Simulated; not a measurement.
# SiO2 (P3_221): O_i (6-fold void), q = −1, part 3 of 3

Wanted: the geometry of O_i (6-fold void) at charge −1 in SiO2 (P3_221), and the states that it brings. We take a cell of 72 host atoms with 1 O put in.

Plane-wave PAW DFT, PBEsol, HSE06 and PBE0; relaxation and single points of a defect supercell at fixed charge in a uniform background.

So far. Step 4 (Levels and charges at this geometry): Under HSE06 at the zone centre alone, the highest filled state is spin up, spread over 3 of 73 atoms, and the lowest empty one, 4.13 eV above it, is spin down, spread over 2 of 73 atoms.

### 5. Single point on the relaxed structure

Level of this step: plane-wave PAW DFT, HSE06; single point of a supercell at fixed charge in a uniform background; PAW set soft_1.

The energy is taken again at one point at (¼, ¼, ¼), on the same structure.

The sampling is now one point at (¼, ¼, ¼).

Input file qm1_M1.hybq/input.yaml:

```yaml
crystal:
  checkpoint: "../qm1_M1.hrelax.run"
  host: checkpoint
total_charge: -1
basis:
  ecutwfc: 420
  xc_grid: 2
hamiltonian:
  xc: hse06
  pseudopotentials: { kind: paw, paw: { folder: soft_1 } }
kpoints:
  mp_grid: { grid: [1, 1, 1], shift: [0.25, 0.25, 0.25] }
magnetization:
  spin_polarized: true
  initial_magnetization: 1
  spin_locking: { lock_magnetization: hard }
scf:
  occupations: { method: fixed }
  max_iter: 80
output:
  forces: true
  charged_corrections:
    epsilon: [2.49, 2.49, 2.52]
    static_epsilon: [4.63, 4.63, 4.85]
    defect_position: [0.463281, 0.173531, 0.405135]
  eigenvalues: true
checkpoint:
  read: "../qm1_M1.hrelax.run"
  write: "../qm1_M1.hybq.run"
  compress: false
  write_wavefunctions: false
  write_every: 100000
```

The run is started by

```
$ dft run input.yaml --threads 8 --pin off --max-ram 18841MiB --backend cpu --events-out ev --progress --plain --runs-dir out
```

Numbers of over 12 decimals in the logs are rounded to 6 here.

What it wrote:

```text
[...]
Warning: kpoints.mp_grid.shift: disabling space-group detection — at a shift other than 0 and half a step a hybrid functional's run that is held to the crystal's symmetry can end above its lowest state, and by default nothing tells of it, so the full k-mesh [...]
[...]
Crystal: 73 atoms, lattice volume = 923.038 Å³
Basis set: ecut = 420 eV, 18049 PW (Γ), exchange–correlation on 144×144×150 points (8 copies of the dense FFT grid, shifted against one another)
Bands: 269, of which v1, the nominal top of the filled ones, is band 196 counted from 1 (195 counted from 0)
Symmetry: 1 space group operations
k-points: 1
[...]
Frozen-core exchange: fock
[...]
SCF iter   5: F=-43143.837130 eV  HF=-43143.837145 eV  |F-HF|=1.50e-5  |Δ(HF+E_count)|=   1.25e-4  Δρ=5.95e-5 (↑5.05e-5 ↓5.95e-5)  dr2=3.03e-5  dr2_m=5.58e-6  M=1.000 μB ∫|m|=1.149 μB  ethr=7.04e-9  ⟨swp⟩=5.5  Hψ=2538  notcnv=0  defer=11
[...]
--- Forces (eV/Å), atoms counted from 1 ---
  atom   1  Si     0.00251179     0.00444182    -0.00288241
  atom   2  Si     0.00418996    -0.00390398    -0.00127732
  atom   3  Si     0.01350645    -0.00170639     0.00690738
  [... 3 atoms left out ...]
  atom   7  O      0.00728332     0.00292778    -0.00590020
  [... 3 atoms left out ...]
  atom  11  Si    -0.00135982     0.00313166     0.00538376
  [... 5 atoms left out ...]
  atom  17  O      0.00018768    -0.00806027    -0.00280667
  [... 5 atoms left out ...]
  atom  23  O     -0.01065094     0.00464378    -0.00682874
  [... 13 atoms left out ...]
  atom  37  Si     0.00371567     0.00003303     0.01027330
  [... 2 atoms left out ...]
  atom  40  O      0.00034565    -0.00427190    -0.00635496
  [... 2 atoms left out ...]
  atom  43  O      0.00382652     0.00912441    -0.00318255
  [... 7 atoms left out ...]
  atom  51  O     -0.00371713     0.00804474     0.00294490
  [... 21 atoms left out ...]
  atom  73  O     -0.00648242    -0.00262725     0.00442340
  max |Σ_I F_I| component: 3.23e-4 eV/Å
[...]
--- Band table (eV) ---
[...]
[key lines of the parts left out:]
Magnetization: 1.0000 μB (196.0000 up, 195.0000 down)
Free energy (F): -43143.836437 eV
Fermi energy:    1.868884 (↑ 1.868884, ↓ 1.825471) eV
```

Run time: 5.9 min. Hardware: 8 threads of Arm Neoverse V2, shared host; peak memory 4.6 GiB; 45 min of CPU time.

Under HSE06 at one point at (¼, ¼, ¼) the largest force component on this structure is 0.02 eV/Å. Filled and empty levels lie 4.13 eV apart.

The largest moments in the atoms' spheres: O73 0.46, O9 0.39, O6 0.01, O43 0.01, Si3 0.00, Si37 0.00 μB.

### 6. Single point, PBE0

PBE0 on the same structure is run to see how far the result rests on the functional; the sampling changes too, to the zone centre alone, so differences hold both changes.

The sampling is now the zone centre alone.

qm1_M1.hyb2/input.yaml, as its differences from qm1_M1.hybq/input.yaml of step 5:

```diff
@@ -8,6 +8,6 @@
 hamiltonian:
-  xc: hse06
+  xc: pbe0
   pseudopotentials: { kind: paw, paw: { folder: soft_1 } }
 kpoints:
-  mp_grid: { grid: [1, 1, 1], shift: [0.25, 0.25, 0.25] }
+  mp_grid: { grid: [1, 1, 1] }
 magnetization:
@@ -28,3 +28,3 @@
   read: "../qm1_M1.hrelax.run"
-  write: "../qm1_M1.hybq.run"
+  write: "../qm1_M1.hyb2.run"
   compress: false
```

What it wrote:

```text
[...]
Warning: checkpoint.read: hamiltonian.xc differs: saved hse06, current pbe0; the SCF iterates under this deck's functional from the saved state
Warning: checkpoint.read: where the exact-exchange loop starts from the saved orbitals it accepts no state on its first cycle, because this run solves another Hamiltonian than the state is shown to have been converged in: a small first step does not show that [...]
[...]
Crystal: 73 atoms, lattice volume = 923.038 Å³
Basis set: ecut = 420 eV, 18049 PW (Γ), exchange–correlation on 144×144×150 points (8 copies of the dense FFT grid, shifted against one another)
Bands: 269, of which v1, the nominal top of the filled ones, is band 196 counted from 1 (195 counted from 0)
Symmetry: 1 space group operations
[...]
k-points: 1
[...]
Frozen-core exchange: fock
[...]
--- Forces (eV/Å), atoms counted from 1 ---
  atom   1  Si     0.00153371     0.00138594    -0.00278682
  atom   2  Si     0.00411112    -0.00298028     0.00029231
  atom   3  Si     0.00463458    -0.01131292     0.01577191
  [... 3 atoms left out ...]
  atom   7  O      0.00269594     0.00548723     0.00391316
  [... 3 atoms left out ...]
  atom  11  Si    -0.00228938    -0.00033856     0.00299238
  [... 5 atoms left out ...]
  atom  17  O     -0.00106165    -0.00650314     0.00294481
  [... 5 atoms left out ...]
  atom  23  O      0.00500896    -0.00415649    -0.00398160
  [... 13 atoms left out ...]
  atom  37  Si     0.00657832     0.00058869     0.00715127
  [... 2 atoms left out ...]
  atom  40  O      0.00835367     0.00466667    -0.00005779
  [... 2 atoms left out ...]
  atom  43  O      0.00098442     0.00548015     0.00351260
  [... 7 atoms left out ...]
  atom  51  O     -0.00503542     0.00578048    -0.00451753
  [... 21 atoms left out ...]
  atom  73  O     -0.01321820    -0.00103385     0.00034794
  max |Σ_I F_I| component: 3.77e-4 eV/Å
[...]
--- Band table (eV) ---
[...]
[key lines of the parts left out:]
Magnetization: 1.0000 μB (196.0000 up, 195.0000 down)
Free energy (F): -43152.322192 eV
Fermi energy:    1.460470 (↑ 1.460470, ↓ 1.396676) eV
```

Run time: 1.8 min. Hardware: 8 threads; peak memory 2.6 GiB; 13 min of CPU time.

Under PBE0 at the zone centre alone the largest force component on this structure is 0.02 eV/Å. Filled and empty levels lie 4.93 eV apart, against 4.13 eV under HSE06 at the same k-points.

The largest moments in the atoms' spheres: O73 0.46, O9 0.39, O6 0.01, O43 0.01, Si3 0.00, Si37 0.00 μB.

### 7. Summary of results

```
charge                                                                 : −1
total moment                                                           : 1.00 μB, locked in the input
energy gained in the first finished relaxation of this state as set up : 6.38 eV, from the start as set up
largest displacement from the places given at the start (HSE06)        : 1.55 Å, counted against the far atoms
neighbours of O73 (HSE06)                                              : Si 1.70, Si 1.83, O 1.98, O 2.43, O 2.53, O 2.54 Å
highest filled state at the first k-point                              : spin up, spread over 3 of 73 atoms
lowest empty state at the first k-point                                : 4.13 eV above it, spin down, spread over 2 of 73 atoms
largest moment in an atom's sphere                                     : 0.46 μB on O73, 1.5 Å from the centre
largest contact hyperfine coupling                                     : 54 MHz (29Si, Si37)
largest moment in an atom's sphere                                     : 0.46 μB on O73, 1.5 Å from the centre
largest moment in an atom's sphere                                     : 0.46 μB on O73, 1.5 Å from the centre
```

At charge −1 the cell relaxes by 6.38 eV from its start (a figure that depends in part on that start) in its first finished relaxation; after the last one (HSE06) atoms stand up to 1.55 Å from the places given at the start; at the first k-point the highest filled state is spread over 3 of 73 atoms and the lowest empty one lies 4.13 eV above it. The energy fell by 6.381 eV from the randomly displaced start; against the sites as typed, O73 ends farthest off, by 1.57 Å, once the mean shift is taken out. O73 ends 1.57 Å from where it was put, so the defect's name tells the start alone. Under HSE06, first to last step the energy falls by 0.199 eV; the largest move, 0.07 Å, is that of O43. What this leaves open: sampling at the zone centre alone can move energies of charged and open-shell states by tenths of an eV or more in cells of this size; the structures are those of HSE06.

[Logs are printed without paths, hosts, clocks, repeated set-up lines and the standing remarks that a program may print on its own settings, such as how far it seeks lower states.]

[Hosts, paths, dates, database ids (printed as entryN), source tags and the programs' standing remarks are cut or masked in the printed files.]

[A defect's name tells the site on which it was built; relaxed atoms can leave that site.]

[For some hosts the program warned that the k-mesh of the response run may be too coarse for force constants and the static dielectric constant; such warnings are not shown here.]
